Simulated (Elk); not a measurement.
**Does CrTe4Au carry moments in Elk?**

Aim: find out whether CrTe4Au carries moments when they start parallel, and what they gain.

Method: PBE with U = 3.50 eV on Cr d; all-electron APW+lo, Dirac cores, scalar-relativistic bands, in Elk 11.2.3 (patched build).

## 1. The structure

The structure is monoclinic, space group P2/m (No. 10). The conventional cell has a = 5.608 Å, b = 4.042 Å, c = 7.573 Å, α = 90.00°, β = 91.10°, γ = 90.00°. Nearest to Cr lie 6 Te at 2.75 to 2.77 Å. Te has 2 Au at 2.69 Å and 1 Cr at 2.75 Å nearest. Nearest to Te lie 2 Cr at 2.77 Å and 1 Te at 2.85 Å and 1 Au at 3.32 Å. Nearest to Au lie 6 Te at 2.69 to 3.32 Å. Farther neighbours and most contacts between anions are not listed.

The cell comes from a database of computed structures and need not be the stable phase.

## 2. Start 1: ferro +

Parallel moments need no larger cell; this start tests for a ferromagnetic state only. A Hubbard term is added for the open shell, at a value in common use.

The last three numbers of an atom's line are a seed field in its sphere. It points against the wanted moment and shrinks by the factor reducebf each loop.

The input, elk.in:

```
tasks
  0

xctype
  20

rgkmax
  7.0

nempty
  8

swidth
  0.001837

reducebf
  0.6

epsengy
  1e-05

maxscl
  100

lmaxi
  3

lmaxo
  10

lmaxapw
  10

spinpol
  .true.

sppath
  './'

avec
  10.59739357224 0.00000000000 0.00000000000
  0.00000000000 7.63759800446 0.00000000000
  -0.27377946615 0.00000000000 14.30840784579

atoms
  3
  'Cr.in'
  1
  0.0000000000 0.5000000000 0.5000000000   0.000000 0.000000 -0.300000
  'Te.in'
  4
  0.7851446900 0.5000000000 0.1699953700   0.000000 0.000000 0.000000
  0.7026852700 0.0000000000 0.6160597400   0.000000 0.000000 0.000000
  0.2148553100 0.5000000000 0.8300046300   0.000000 0.000000 0.000000
  0.2973147300 0.0000000000 0.3839402600   0.000000 0.000000 0.000000
  'Au.in'
  1
  0.0000000000 0.0000000000 0.0000000000   0.000000 0.000000 0.000000

ngridk
  6 6 6

dft+u
  1 1
  1 2 0.128623 0.000000
```

Command:

```
$ OMP_NUM_THREADS=16 elk
```

Numbers of over 12 decimals in the logs are rounded to 6 here.

Output:

```text
Warning(init1): few empty states an atom for a second variation :    8.000000000
 they are its basis, with spin, DFT+U, afieldc (12 by default), in Hartree-Fock and RDMFT; 30 and more for pressures
Warning(gndstate): core states of species 2 leak from the muffin-tin :   0.1052281393E-02
Warning(gndstate): core states of species 3 leak from the muffin-tin :   0.2685473576E-03

--- INFO.OUT ---
┌─────────────────────────┐
│ Elk code version 11.2.3 │
└─────────────────────────┘

All units are atomic (Hartree, Bohr, etc.)

┌─────────────────────────────────────────────────┐
│ Ground-state run starting from atomic densities │
└─────────────────────────────────────────────────┘

Lattice vectors :
   10.59739357       0.000000000       0.000000000
   0.000000000       7.637598004       0.000000000
 -0.2737794661       0.000000000       14.30840785

Reciprocal lattice vectors :
  0.5928991185      -0.000000000      0.1134463079E-01
   0.000000000      0.8226650975      -0.000000000
   0.000000000       0.000000000      0.4391253992

Unit cell volume      :    1158.102957
Brillouin zone volume :   0.2141866679

Muffin-tin inner radius fraction :   0.1000000000E-01

Nuclei treated as point charges

Species : 1 (Cr)
 parameters loaded from : Cr.in
 name : chromium
 nuclear charge    :   -24.00000000
 electronic charge :    24.00000000
 atomic mass :    94783.09202
 muffin-tin radius :    2.400000000
 number of radial points in muffin-tin :    993
 inner part over the whole radius :   0.9857795597E-02
 number on inner part of muffin-tin    :    699
 approximate nuclear radius :   0.6987106690E-04
 number of mesh points to nuclear radius :    328
 atomic positions (lattice), magnetic fields (Cartesian) :
  1 :   0.00000000  0.00000000  0.00000000    0.00000000  0.00000000 -0.30000000

Species : 2 (Te)
 parameters loaded from : Te.in
 name : tellurium
 nuclear charge    :   -52.00000000
 electronic charge :    52.00000000
 atomic mass :    232600.5708
 muffin-tin radius :    2.426190076
 number of radial points in muffin-tin :   1193
 inner part over the whole radius :   0.9922791185E-02
 number on inner part of muffin-tin    :    849
 approximate nuclear radius :   0.8944870508E-04
 number of mesh points to nuclear radius :    432
 atomic positions (lattice), magnetic fields (Cartesian) :
  1 :  -0.21485531  0.00000000 -0.33000463    0.00000000  0.00000000  0.00000000
  2 :  -0.29731473  0.50000000  0.11605974    0.00000000  0.00000000  0.00000000
  3 :   0.21485531  0.00000000  0.33000463    0.00000000  0.00000000  0.00000000
  4 :   0.29731473  0.50000000 -0.11605974    0.00000000  0.00000000  0.00000000

Species : 3 (Au)
 parameters loaded from : Au.in
 name : gold
 nuclear charge    :   -79.00000000
 electronic charge :    79.00000000
 atomic mass :    359048.0562
 muffin-tin radius :    2.612820082
 number of radial points in muffin-tin :   1393
 inner part over the whole radius :   0.9890888780E-02
 number on inner part of muffin-tin    :    998
 approximate nuclear radius :   0.1033733540E-03
 number of mesh points to nuclear radius :    526
 atomic positions (lattice), magnetic fields (Cartesian) :
  1 :   0.00000000  0.50000000  0.50000000    0.00000000  0.00000000  0.00000000

Total number of atoms per unit cell :    6
Total muffin-tin volume :    371.9116229
 ratio of muffin-tin to unit cell volume :   0.3211386523

Spin treatment :
 spin-polarised
 global magnetic field (Cartesian) :    0.000000000       0.000000000       0.000000000
 collinear magnetisation in z-direction

Number of Bravais lattice symmetries :    4
Number of crystal symmetries         :    4
Crystal has inversion symmetry
Real symmetric eigensolver will be used

k-point grid :      6     6     6
k-point offset :    0.000000000       0.000000000       0.000000000
k-point set is reduced with full crystal symmetry group
Total number of k-points :       80

Muffin-tin radius times maximum |G+k| :    7.000000000
 using average radius
Maximum |G+k| for APW functions       :    2.853729954
Maximum (1/2)|G+k|²                   :    4.071887325
Maximum |G| for potential and density :    12.00000000
Constant for pseudocharge density :    8
 order of it for each species :   15  15  15
 order of it for pair densities of each species (exact exchange by exxq0 0: 19) :    9   9  11
Radial integration step length :    1

G-vector grid sizes :     42    30    56
Number of G-vectors :    33801

Maximum angular momentum used for
 APW functions            :   10
 outer part of muffin-tin :   10
 inner part of muffin-tin :    3

Total nuclear charge    :   -311.0000000
Total core charge       :    202.0000000
Total valence charge    :    109.0000000
Total excess charge     :    0.000000000
Total electronic charge :    311.0000000

Effective Wigner radius, rₛ :   0.9615371258

Number of empty states         :     48
Total number of valence states :    206
Total number of core states    :    202

Third-order local-orbitals added for an l without core states : T
Total number of local-orbitals :    121

Exchange-correlation functional :     20     0     0
 Perdew-Burke-Ernzerhof, Phys. Rev. Lett. 77, 3865 (1996)
 gradient requirement :    1
 generalised gradient approximation (GGA)

DFT+U calculation
 fully localised limit (FLL)
 see Phys. Rev. B 52, R5467 (1995)
 species : 1 (Cr), l = 2, U =   0.12862300, J =   0.00000000

Smearing type :    3
 Fermi-Dirac
Smearing width :   0.1837000000E-02
Effective electronic temperature (K) :    580.0787206

Mixing type :    3
 Broyden mixing, J. Phys. A: Math. Gen. 17, L317 (1984)

Kohn-Sham potential initialised from atomic data

┌──────────────────────────────┐
│ Self-consistent loop started │
└──────────────────────────────┘

┌─────────────────┐
│ Loop number : 1 │
└─────────────────┘

Energies :
 Fermi                       :     0.126014
 sum of occupied eigenvalues :     -28877.357900078
 electron kinetic            :      51687.262924363
 core electron kinetic       :      50048.565332330
 Coulomb                     :     -97857.073679168
 Coulomb potential           :     -79114.405459022
 nuclear-nuclear             :     -3959.4154704879
 electron-nuclear            :     -108752.38008558
 Hartree                     :      14854.721876898
 Madelung                    :     -58299.870949657
 xc potential                :     -1450.1348605480
 xc effective B-field        :    -0.79097274925165E-01
 external B-field            :      0.000000
 exchange                    :     -1100.5141107054
 correlation                 :     -17.190463462812
 DFT+U                       :     0.83489363520665E-01
 electron entropic           :    -0.15890907147052E-02
[...]
nuclear-nuclear             :     -3959.4154704879
 electron-nuclear            :     -108753.14034921
 Hartree                     :      14854.747285872
 Madelung                    :     -58300.241543446
 xc potential                :     -1450.3516406530
 xc effective B-field        :    -0.126882
 external B-field            :      0.000000
 exchange                    :     -1100.6284420360
 correlation                 :     -17.185724791932
 DFT+U                       :     0.111558
 electron entropic           :    -0.53008879435577E-03
 total energy                :     -47287.322174809
 (external B-field energy excluded from total)

Density of states at Fermi energy :    46.05488435
 (states/Hartree/unit cell)

Estimated indirect band gap :   0.1058846311E-02
 from k-point 73 to k-point 41
Estimated direct band gap   :   0.2639865167E-02
 at k-point 80

Charges :
 core                        :    202.0000000
 valence                     :    109.0000000
 interstitial                :    13.96466399
 muffin-tins (core leakage)
  species : 1 (Cr)
   atom 1                    :    21.56334884     ( -0.2234878540E-06)
  species : 2 (Te)
   atom 1                    :    49.52162315     (  0.1071223573E-02)
   atom 2                    :    49.54005903     (  0.1071540371E-02)
   atom 3                    :    49.52162315     (  0.1071223573E-02)
   atom 4                    :    49.54005903     (  0.1071540371E-02)
  species : 3 (Au)
   atom 1                    :    77.34862283     (  0.2945856054E-03)
 total in muffin-tins        :    297.0353360
 total calculated charge     :    310.9954211
 total charge                :    311.0000000
 error                       :   0.4578933771E-02

Moments :
 interstitial                :   0.3978445936
 muffin-tins
  species : 1 (Cr)
   atom 1                    :    2.388825645
  species : 2 (Te)
   atom 1                    :   0.4670078923E-02
   atom 2                    :  -0.1233734011E-01
   atom 3                    :   0.4670078923E-02
   atom 4                    :  -0.1233734011E-01
  species : 3 (Au)
   atom 1                    :   0.5620358170E-01
 total in muffin-tins        :    2.429694704
 total moment                :    2.827539298

RMS change in Kohn-Sham potential (target) :    1.888426550     (  0.1000000000E-05)
Absolute change in total energy (target)   :   0.1112538918     (  0.1000000000E-04)

[... loops 3 to 29 left out ...]

┌──────────────────┐
│ Loop number : 30 │
└──────────────────┘

Energies :
 Fermi                       :     0.216172
 sum of occupied eigenvalues :     -28852.911149277
 electron kinetic            :      51702.490807672
 core electron kinetic       :      50047.021433270
 Coulomb                     :     -97869.920659154
 Coulomb potential           :     -79093.759912555
 nuclear-nuclear             :     -3959.4154704879
 electron-nuclear            :     -108798.99855702
 Hartree                     :      14888.493368350
 Madelung                    :     -58323.040702877
 xc potential                :     -1461.4172786757
 xc effective B-field        :    -0.224766
 external B-field            :      0.000000
 exchange                    :     -1101.9060325681
 correlation                 :     -17.187941876589
 DFT+U                       :     0.185419
 electron entropic           :    -0.29667275368410E-03
 total energy                :     -47286.338703517
 (external B-field energy excluded from total)

Density of states at Fermi energy :    26.20759259
 (states/Hartree/unit cell)

Estimated indirect band gap :   0.4421431047E-03
 from k-point 13 to k-point 29
Estimated direct band gap   :   0.3877751316E-02
 at k-point 72

Charges :
 core                        :    202.0000000
 valence                     :    109.0000000
 interstitial                :    12.97309473
 muffin-tins (core leakage)
  species : 1 (Cr)
   atom 1                    :    22.56732510     ( -0.2234888612E-06)
  species : 2 (Te)
   atom 1                    :    49.40920631     (  0.1051805509E-02)
   atom 2                    :    49.40934593     (  0.1052281374E-02)
   atom 3                    :    49.40920631     (  0.1051805509E-02)
   atom 4                    :    49.40934593     (  0.1052281374E-02)
  species : 3 (Au)
   atom 1                    :    77.82247570     (  0.2685473627E-03)
 total in muffin-tins        :    298.0269053
 total calculated charge     :    310.9955254
 total charge                :    311.0000000
 error                       :   0.4474647457E-02

Moments :
 interstitial                :   0.6609184049E-01
 muffin-tins
  species : 1 (Cr)
   atom 1                    :    3.370085270
  species : 2 (Te)
   atom 1                    :  -0.6444028380E-01
   atom 2                    :  -0.1318877810
   atom 3                    :  -0.6444028380E-01
   atom 4                    :  -0.1318877810
  species : 3 (Au)
   atom 1                    :   0.4227594730E-02
 total in muffin-tins        :    2.981656735
 total moment                :    3.047748575

RMS change in Kohn-Sham potential (target) :   0.3304624310E-06 (  0.1000000000E-05)
Absolute change in total energy (target)   :   0.7812886906E-05 (  0.1000000000E-04)

Convergence targets achieved

┌──────────────────┐
│ Loop number : 31 │
└──────────────────┘

Energies :
 Fermi                       :     0.216172
 sum of occupied eigenvalues :     -28852.911155015
 electron kinetic            :      51702.490818207
 core electron kinetic       :      50047.021431441
 Coulomb                     :     -97869.920675360
 Coulomb potential           :     -79093.759911367
 nuclear-nuclear             :     -3959.4154704879
 electron-nuclear            :     -108798.99859245
 Hartree                     :      14888.493387577
 Madelung                    :     -58323.040719677
 xc potential                :     -1461.4172960896
 xc effective B-field        :    -0.224766
 external B-field            :      0.000000
 exchange                    :     -1101.9060352433
 correlation                 :     -17.187941917778
 DFT+U                       :     0.185419
 electron entropic           :    -0.29667365360280E-03
 total energy                :     -47286.338711670
 (external B-field energy excluded from total)

Density of states at Fermi energy :    26.20767358
 (states/Hartree/unit cell)

Estimated indirect band gap :   0.4421273651E-03
 from k-point 13 to k-point 29
Estimated direct band gap   :   0.3877653475E-02
 at k-point 72

Charges :
 core                        :    202.0000000
 valence                     :    109.0000000
 interstitial                :    12.97309269
 muffin-tins (core leakage)
  species : 1 (Cr)
   atom 1                    :    22.56733026     ( -0.2234884242E-06)
  species : 2 (Te)
   atom 1                    :    49.40920578     (  0.1051805516E-02)
   atom 2                    :    49.40934496     (  0.1052281393E-02)
   atom 3                    :    49.40920578     (  0.1051805516E-02)
   atom 4                    :    49.40934496     (  0.1052281393E-02)
  species : 3 (Au)
   atom 1                    :    77.82247559     (  0.2685473576E-03)
 total in muffin-tins        :    298.0269073
 total calculated charge     :    310.9955254
 total charge                :    311.0000000
 error                       :   0.4474647498E-02

Moments :
 interstitial                :   0.6609167625E-01
 muffin-tins
  species : 1 (Cr)
   atom 1                    :    3.370084767
  species : 2 (Te)
   atom 1                    :  -0.6444017725E-01
   atom 2                    :  -0.1318872279
   atom 3                    :  -0.6444017725E-01
   atom 4                    :  -0.1318872279
  species : 3 (Au)
   atom 1                    :   0.4227555629E-02
 total in muffin-tins        :    2.981657512
 total moment                :    3.047749188

┌──────────────────────────────┐
│ Self-consistent loop stopped │
└──────────────────────────────┘

Warning : core states of species 2 leak from the muffin-tin :   0.1052281393E-02

Warning : core states of species 3 leak from the muffin-tin :   0.2685473576E-03

Wrote STATE.OUT
```

Wall time 28 min (16 threads of Arm Neoverse V2, shared host); peak memory 4.1 GiB; 5.8 h of CPU time.

Spin moment in the muffin-tin sphere by atom:

```
atom  spin moment in the muffin-tin sphere (μB)
 Cr1                                       3.37
 Te2                                      -0.06
 Te3                                      -0.13
 Te4                                      -0.06
 Te5                                      -0.13
 Au6                                       0.00
```

Numbers from this step:

| Item | Value |
| --- | --- |
| density of states at the Fermi level | 0.9631 states/eV/cell |
| moment between the spheres | 0.06609 μB |
| magnetization | 3.048 μB |
| final state | ferromagnetic |

After 31 cycles the largest moment stands at 3.37 μB.

(Part 1 of 2 ends here.)

[Logs and program files are shortened in this print: banners, set-up blocks, solver, clock and traceback lines can be left out without a mark of their own.]

[Logs are printed without paths, hosts, clocks, repeated set-up lines and the standing remarks that a program may print on its own settings, such as how far it seeks lower states.]

[Hosts, paths, dates, database ids (printed as entryN), source tags and the programs' standing remarks are cut or masked in the printed files.]

[Where a cell is said to come from a database of computed structures, the database is the Materials Project.]
